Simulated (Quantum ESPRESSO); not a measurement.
## BaAs2Pd2 (P4/mmm): zone-centre phonons

Which modes does BaAs2Pd2 (P4/mmm) have at the zone centre?

Program: Quantum ESPRESSO 7.5. Level of theory: DFT LDA, scalar-relativistic, plane waves, GBRV ultrasoft pseudopotentials. Results are calculated unless marked as measured.

This is a report of a sequence of runs, with most program output left out.

### Step 1. The starting structure

Symmetry: P4/mmm, No. 123, tetragonal system. The conventional cell has a = 4.376 Å, b = 4.376 Å, c = 5.785 Å, α = 90.00°, β = 90.00°, γ = 90.00°. Nearest to Ba lie 8 As at 3.48 Å and 8 Pd at 3.63 Å. Nearest to As lie 4 Pd at 2.55 Å and 2 As at 2.60 to 3.19 Å and 4 Ba at 3.48 Å. Nearest to Pd lie 4 As at 2.55 Å and 4 Pd at 3.09 Å and 4 Ba at 3.63 Å. Farther neighbours are not listed.

### Step 2. A probe with smearing

A cheap run with smearing and empty bands tells whether the crystal has a gap, which decides between fixed occupations and smearing later on.

The input, probe.in:

```
 &control
    calculation='scf',
    prefix='x',
    outdir='./tmp',
    pseudo_dir='./pseudo',
    tprnfor=.true.,
    tstress=.true.,
    verbosity='high',
 /
 &system
    ibrav=0,
    nat=5,
    ntyp=3,
    ecutwfc=40.0,
    ecutrho=240.0,
    occupations='smearing',
    smearing='gaussian',
    degauss=0.01,
 /
 &electrons
    conv_thr=1.0d-07,
    mixing_beta=0.7,
    electron_maxstep=100,
 /
ATOMIC_SPECIES
 Ba    137.3270  Ba.upf
 As     74.9216  As.upf
 Pd    106.4200  Pd.upf
CELL_PARAMETERS angstrom
     4.376142440    0.000000000    0.000000000
     0.000000000    4.376142440    0.000000000
     0.000000000    0.000000000    5.785475940
ATOMIC_POSITIONS crystal
 Ba     0.000000000   0.000000000   0.000000000
 As     0.500000000   0.500000000   0.724706840
 As     0.500000000   0.500000000   0.275293160
 Pd     0.500000000   0.000000000   0.500000000
 Pd     0.000000000   0.500000000   0.500000000
K_POINTS automatic
 4 4 4 0 0 0
```

On the command line:

```bash
OMP_NUM_THREADS=1 mpirun -n 4 pw.x -nk 4 -in probe.in > probe.out
```

Wall time 19 s (4 MPI ranks of Arm Neoverse V1, shared host).

This step gave:

* volume per atom: 22.16 Å³
* pressure: -3.407 GPa
* gap on the k-mesh: 0 eV

No gap opens on this mesh, so smearing is kept; the start stands at -3.4 GPa.

### Step 3. Relaxation

The relaxation runs at a cutoff a fifth above that of the response, since stress converges more slowly with the basis than frequencies do. Forces and stress are brought to rest with tight thresholds.

relax.in, as its differences from probe.in of step 2:

```diff
@@ -1,3 +1,3 @@
  &control
-    calculation='scf',
+    calculation='vc-relax',
     prefix='x',
@@ -7,3 +7,5 @@
     tstress=.true.,
-    verbosity='high',
+    forc_conv_thr=2.0d-05,
+    etot_conv_thr=1.0d-07,
+    nstep=40,
  /
@@ -13,12 +15,17 @@
     ntyp=3,
-    ecutwfc=40.0,
-    ecutrho=240.0,
+    ecutwfc=48,
+    ecutrho=288.0,
     occupations='smearing',
-    smearing='gaussian',
-    degauss=0.01,
+    smearing='mv',
+    degauss=0.02,
  /
  &electrons
-    conv_thr=1.0d-07,
+    conv_thr=1.0d-11,
     mixing_beta=0.7,
     electron_maxstep=100,
+ /
+ &ions
+ /
+ &cell
+    press_conv_thr=0.2,
  /
```

On the command line:

```bash
OMP_NUM_THREADS=1 mpirun -n 4 pw.x -nk 4 -in relax.in > relax.out
```

Elapsed: 5 min, on 4 MPI ranks.

Relaxation path:

```csv
step,energy less that of the first step (eV),largest force (eV/Å),pressure (GPa),volume (Å³)
1,0.0000,0.2268,-3.55,110.80
2,-0.0382,0.3758,-2.15,108.80
3,-0.0734,0.4934,-0.22,105.96
4,-0.0923,0.4694,0.93,103.86
5,-0.1101,0.3443,1.23,102.45
6,-0.1302,0.1254,0.91,101.28
7,-0.1402,0.0726,0.36,100.87
8,-0.1456,0.1457,-0.19,101.18
9,-0.1508,0.1446,-0.52,101.47
10,-0.1550,0.1079,-0.51,101.45
11,-0.1563,0.0045,-0.27,101.37
12,-0.1564,0.0120,-0.02,101.07
13,-0.1565,0.0020,0.01,101.08
14,-0.1565,0.0001,0.00,101.08
15,-0.1513,0.0016,-0.03,101.08
```

```csv
"conventional cell, symmetrised",before,after,change
a (Å),4.376,4.328,-1.1 %
b (Å),4.376,4.328,-1.1 %
c (Å),5.785,5.396,-6.7 %
volume (Å³/atom),22.16,20.22,-8.8 %
```

The atoms that moved most (Å, as changes of fractional coordinates times the final cell):

```csv
atom,dx,dy,dz,length
As2,0.000,0.000,0.157,0.157
As3,0.000,0.000,-0.157,0.157
```

The last row of the table of steps is pw.x's closing run on a basis chosen anew for the final cell, so its energy can jump.

This step gave:

```
volume per atom : 20.22 Å³
pressure        : -0.03333 GPa
```

The volume changes by -8.8 % from the cell with which this run began.

### Step 4. Self-consistent run for the response

Perturbation theory inherits every error of the wavefunctions, so the threshold is set near the limit of the arithmetic. Smearing stays on, as the first look found no gap above 0.3 eV.

The input, scf.in:

```
 &control
    calculation='scf',
    prefix='x',
    outdir='./tmp',
    pseudo_dir='./pseudo',
    tprnfor=.true.,
    tstress=.true.,
 /
 &system
    ibrav=0,
    nat=5,
    ntyp=3,
    ecutwfc=40.0,
    ecutrho=240.0,
    occupations='smearing',
    smearing='mv',
    degauss=0.02,
 /
 &electrons
    conv_thr=1.0d-12,
    mixing_beta=0.7,
    electron_maxstep=100,
 /
ATOMIC_SPECIES
 Ba    137.3270  Ba.upf
 As     74.9216  As.upf
 Pd    106.4200  Pd.upf
CELL_PARAMETERS angstrom
     4.328099855    0.000000000    0.000000000
     0.000000000    4.328099855    0.000000000
     0.000000000    0.000000000    5.396179651
ATOMIC_POSITIONS crystal
 Ba     0.000000000   0.000000000   0.000000000
 As     0.500000000   0.500000000   0.753833534
 As     0.500000000   0.500000000   0.246166466
 Pd     0.500000000   0.000000000   0.500000000
 Pd     0.000000000   0.500000000   0.500000000
K_POINTS automatic
 4 4 4 0 0 0
```

On the command line:

```bash
OMP_NUM_THREADS=1 mpirun -n 4 pw.x -nk 4 -in scf.in > scf.out
```

Wall time 21 s (4 MPI ranks).

Read from the output:

```
pressure : 0.039 GPa
```

The cell stands at 0.039 GPa, close enough for phonons.

### Step 5. Linear response at Γ

At q = 0 one unit cell holds all displacements; symmetry groups them into irreducible representations that are solved one by one. With smeared occupations no response to a homogeneous field can be asked.

The input, ph.in:

```
phonons
 &inputph
    prefix='x',
    outdir='./tmp',
    fildyn='g.dyn',
    tr2_ph=1.0d-18,
    alpha_mix(1)=0.4,
    nmix_ph=8,
 /
0.000000000000 0.000000000000 0.000000000000
```

On the command line:

```bash
OMP_NUM_THREADS=1 mpirun -n 4 ph.x -nk 4 -in ph.in > ph.out
```

Wall time 12 min (4 MPI ranks); 46 min of CPU time.

Read from the output:

```yaml
largest_acoustic_frequency_at_the_zone_centre_before_the_sum_rule: -6.67 cm⁻¹
highest_optical_zone_centre_mode_no_lo_to_term: 207.3 cm⁻¹
lowest_optical_zone_centre_mode: 73.15 cm⁻¹
```

The acoustic modes at Γ come out as far as 6.7 cm⁻¹ from zero, where they should vanish, a small numerical error.

### Step 6. Zone-centre analysis

A rigid shift of the crystal must cost nothing, but grids and finite bases break this; the acoustic sum rule is imposed before the matrix is diagonalised again.

The input, dynmat.in:

```
 &input
    fildyn='g.dyn',
    asr='crystal',
    fileig='dynmat.eig',
 /
```

On the command line:

```bash
dynmat.x -in dynmat.in > dynmat.out
```

It took 0.45 s on 1 thread.

Unit eigenvectors of the mass-weighted matrix after the sum rule; no LO-TO term. The modes at Γ (shares of kinetic energy by element, %):

```csv
mode,frequency (cm⁻¹),Ba %,As %,Pd %
1,0.0,27,30,43
2,0.0,27,30,43
3,0.0,27,30,43
4,73.2,0,19,81
5,73.2,0,19,81
6,96.7,67,29,4
7,103.2,0,0,100
8,110.1,69,4,27
9,110.1,69,4,27
10,137.5,6,41,53
11,141.1,0,100,0
12,141.1,0,100,0
13,205.7,0,100,0
14,207.3,3,47,50
15,207.3,3,47,50
```

Displacements in mode 4 (73.2 cm⁻¹), the largest set to 1:
```
Ba1  0.00  0.01  0.00
As2  0.06 -0.44  0.00
As3  0.06 -0.44  0.00
Pd4 -0.14 -0.40  0.00
Pd5  0.05  1.00  0.00
```

Displacements in mode 15 (207.3 cm⁻¹), the largest set to 1:
```
Ba1 -0.20  0.22  0.00
As2  0.73 -0.83  0.00
As3  0.73 -0.83  0.00
Pd4  0.10  1.00  0.00
Pd5 -0.88 -0.12  0.00
```

The rule moves no optical mode by more than 0.1 cm⁻¹.

### Step 7. Sum rules set otherwise: a sum rule for molecules or wires on a crystal

This rule also removes rotations, which suits molecules and not a crystal; it is tried to see the harm.

The input, dynmat.in:

```
 &input
    fildyn='g.dyn',
    asr='zero-dim',
    fileig='dynmat.eig',
 /
```

On the command line:

```bash
dynmat.x -in dynmat.in > dynmat.out
```

It took 0.46 s on 1 thread.

The program raised no error, yet the settings are not those of a careful run.

The fault: a sum rule for molecules or wires on a crystal; 3 optical modes are projected out to zero frequency, as if they were rotations.

For a crystal the rule has to be 'simple' or 'crystal'.

Zone-centre frequencies as printed; negative means imaginary. Modes:

```csv
mode,frequency (cm⁻¹)
1,0
2,0
3,0
4,0
5,0
6,0
7,73.23
8,102.5
9,103.5
10,129.1
11,130.2
12,138.4
13,204.3
14,205.7
15,205.8
```

### Step 8. Results

| Item | Value |
| --- | --- |
| space group after relaxation | P4/mmm |
| volume per atom | 20.2 Å³ |
| highest optical zone-centre mode (no LO-TO term) | 207.3 cm⁻¹ |
| lowest optical zone-centre mode | 73.2 cm⁻¹ |
| imaginary optical modes at the zone centre (no q mesh in this session) | none |

At the LDA level the optical modes of BaAs2Pd2 (P4/mmm) at the zone centre run from 73 to 207 cm⁻¹. Of the 12 optical modes, 8 are infrared active alone, 1 is silent and 3 are Raman active alone; inversion symmetry keeps the two sets apart. These are harmonic frequencies at zero temperature: anharmonic shifts and linewidths and thermal expansion are left out. Spin-orbit coupling is left out, which can matter for the heavy elements here. In a metal the frequencies hang on the k mesh and the smearing, most of all near Kohn anomalies. The structure comes from a database and need not be the phase that is stable at ambient conditions.

[Host names and launcher messages were left out of these logs when they were recorded.]

[Logs are printed without paths, hosts, clocks, repeated set-up lines and the standing remarks that a program may print on its own settings, such as how far it seeks lower states.]

[Hosts, paths, dates, database ids (printed as entryN), source tags and the programs' standing remarks are cut or masked in the printed files.]
